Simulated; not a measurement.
# K2S (Fm-3m): refractive index against wavelength

The refractive index of K2S (Fm-3m) below the direct gap (2.60 eV on the mesh) is read from one computed spectrum, n = √(Re ε).

The structure is cubic, space group Fm-3m (No. 225). Conventional cell: a = 7.391 Å, b = 7.391 Å, c = 7.391 Å, α = 90.00°, β = 90.00°, γ = 90.00°. K on site c has 4 S at 3.20 Å as nearest neighbours. S on site a is surrounded by 8 K at 3.20 Å.

Method: PBE, independent particles, k-mesh 6×6×6 with interpolation inside its cells, Gaussian parameter 0.1 eV.

Launch of the response step: `dft run input.yaml --threads 4 --pin off --max-ram 8192MiB --backend cpu --events-out ev --progress --plain --runs-dir out`. The run took 11 s, on 4 threads of Intel(R) Xeon(R) Platinum 8259CL CPU @ 2.50GHz (Skylake/Cascade Lake), on a shared host.

| wavelength (nm) | photon energy E (eV) | n |
| --- | --- | --- |
| 3000 | 0.413 | 1.8758 |
| 2000 | 0.620 | 1.8809 |
| 1550 | 0.800 | 1.8872 |
| 1310 | 0.946 | 1.8936 |
| 1064 | 1.165 | 1.9058 |
| 850 | 1.459 | 1.9278 |
| 700 | 1.771 | ? |

In the single-oscillator model n² − 1 = E₀E_d/(E₀² − E²), so 1/(n² − 1) = E₀/E_d − E²/(E₀E_d) is linear in E².

Working, on the rows shown:

| x = E² (eV²) | y = 1/(n² − 1) |
| --- | --- |
| 0.170801 | 0.397042 |
| 0.384302 | 0.394044 |
| 0.639837 | 0.390393 |
| 0.895757 | 0.386739 |
| 1.35784 | 0.379929 |
| 2.12762 | 0.368133 |

Means: x̄ = 0.92936, ȳ = 0.38605. Σ(x − x̄)(y − ȳ) = -0.03807, Σ(x − x̄)² = 2.577. Slope = -0.03807 / 2.577 = -0.01477; intercept = ȳ − slope · x̄ = 0.39978. Turned back into n, the line misses the rows shown by at most 0.00041.

Task: What does the fit predict for the withheld row, and how well does it do?

Result: At x = 3.1372 the line gives y = 0.35343, that is 1.9569. The run gave 1.9608, so the extrapolation is off by 0.0039, 5 % of the range in the table.

Refitted with all rows, the slope is -0.01531 and the intercept 0.40017. These give E₀ = √(intercept/−slope) = 5.11 eV and E_d = E₀/intercept = 12.8 eV; E₀ is 2.0 times the direct gap. The electronic limit at long wavelengths, without lattice vibrations, is n = √(1 + 1/intercept) = 1.871. Excitons are left out and so are local fields; PBE gaps are as a rule too small.
